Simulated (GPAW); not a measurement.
Consider Cu2HgGeS4 (I-42m).

```cif
data_structure
_symmetry_space_group_name_H-M 'P 1'
_symmetry_Int_Tables_number 1
_cell_length_a 6.5452
_cell_length_b 6.5452
_cell_length_c 6.5452
_cell_angle_alpha 130.434
_cell_angle_beta 130.434
_cell_angle_gamma 72.714
_cell_volume 158.72
loop_
_atom_site_label
_atom_site_type_symbol
_atom_site_fract_x
_atom_site_fract_y
_atom_site_fract_z
_atom_site_occupancy
Hg1 Hg 0.00000 0.00000 0.00000 1
Ge2 Ge 0.50000 0.50000 0.00000 1
Cu3 Cu 0.25000 0.75000 0.50000 1
Cu4 Cu 0.75000 0.25000 0.50000 1
S5 S 0.13580 0.60000 0.00000 1
S6 S 0.86420 0.86420 0.46420 1
S7 S 0.60000 0.13580 0.00000 1
S8 S 0.40000 0.40000 0.53580 1
```

Absorber: atom 2, with 4 S at 2.28 Å (tetrahedral, site symmetry -42m). Method: GPAW, LDA, excited-electron core hole (neutral cell), 8-atom cell with 5.5 Å between holes, 5×5×5 k points, dipole transitions, Gaussian full width 1.96 eV up to 4 eV, rising linearly to 3.5 eV at 25 eV, without spin-orbit coupling.

Question: Where do the maxima of the Ge K edge fall?

Main maxima up to 30 eV above the zero (height): 1.8 eV (2.95), 10.0 eV (0.90) and 24.0 eV (0.78). A K edge sees empty p states on the absorber. 

The Ge K spectrum (energy from the lowest empty level; intensity scaled to a mean of 1 over the first 20 eV; polarised curves are means over the symmetry-equivalent atoms):

```tsv
E (eV)	isotropic	ε ⊥ c	ε ∥ c
-2.0	0.00	0.00	0.00
-1.4	0.01	0.01	0.02
-0.8	0.08	0.06	0.11
-0.2	0.34	0.32	0.39
0.4	1.01	1.04	0.94
1.0	2.05	2.26	1.64
1.6	2.86	3.20	2.18
2.2	2.80	2.98	2.44
2.8	2.10	1.95	2.39
3.4	1.47	1.18	2.04
4.0	1.18	0.96	1.62
4.6	1.02	0.89	1.27
5.2	0.79	0.71	0.96
5.8	0.60	0.52	0.74
6.4	0.53	0.48	0.63
7.0	0.56	0.56	0.57
7.6	0.64	0.69	0.54
8.2	0.74	0.83	0.56
8.8	0.83	0.92	0.65
9.4	0.88	0.94	0.77
10.0	0.90	0.92	0.87
10.6	0.88	0.86	0.91
11.2	0.84	0.81	0.89
11.8	0.80	0.79	0.84
12.4	0.80	0.79	0.82
13.0	0.81	0.79	0.83
13.6	0.82	0.80	0.85
14.2	0.83	0.81	0.87
14.8	0.83	0.80	0.87
15.4	0.82	0.80	0.87
16.0	0.79	0.78	0.83
16.6	0.74	0.74	0.75
17.2	0.69	0.70	0.66
17.8	0.64	0.66	0.60
18.4	0.61	0.62	0.58
19.0	0.59	0.59	0.58
19.6	0.59	0.58	0.60
20.2	0.60	0.58	0.63
20.8	0.62	0.60	0.67
21.4	0.66	0.63	0.70
22.0	0.70	0.69	0.73
22.6	0.74	0.74	0.75
23.2	0.77	0.77	0.75
23.8	0.77	0.79	0.74
24.4	0.77	0.79	0.73
25.0	0.77	0.78	0.73
25.6	0.76	0.77	0.74
26.2	0.75	0.75	0.73
26.8	0.73	0.73	0.73
27.4	0.71	0.71	0.72
28.0	0.69	0.68	0.71
28.6	0.67	0.66	0.70
29.2	0.65	0.63	0.69
29.8	0.62	0.60	0.66
30.4	0.59	0.57	0.62
31.0	0.56	0.56	0.57
31.6	0.54	0.55	0.52
```

The script folds with a Gaussian, whereas the core hole's own line is a Lorentzian, so the onset is too steep and the first peak too high. The unit cell's mesh shows no gap over 0.35 eV. That is right for a metallic compound; for a small-gap or correlated insulator it would be the fault of the functional or of the assumed magnetic order, and the hole would be screened too well. The holes are only 5.5 Å apart, so the shape is probably not converged with cell size; no larger cell was run here. The structure is a published determination, not relaxed.

Measured cost of the runs behind these results (GPAW, LDA, Cu2HgGeS4, 8 atoms, cutoff 430 eV), all on 4 MPI ranks of Intel Xeon Platinum 8488C (Sapphire Rapids), shared host:

| run | k-mesh | spectrum's k-mesh | empty bands | core hole | wall time |
| --- | --- | --- | --- | --- | --- |
| SCF | 6×6×6 | – | – | – | 22 s |
| core-level spectrum | 5×5×5 | 5×5×5 | 97 | XCH | 40 s |

[Banner, clock and machine lines of the logs are left out without a mark of their own.]

[Logs are printed without paths, hosts, clocks, repeated set-up lines and the standing remarks that a program may print on its own settings, such as how far it seeks lower states.]

[Hosts, paths, dates, database ids (printed as entryN), source tags and the programs' standing remarks are cut or masked in the printed files.]

[Lists of maxima count a maximum above −3 eV only where it reaches 4 % of the highest in the window and stands out from its surroundings by 2 % of it (1.5 % where it reaches 55 %); shoulders and weaker maxima are passed over, and of the rest the first, up to two pre-edge ones and the few strongest are named.]
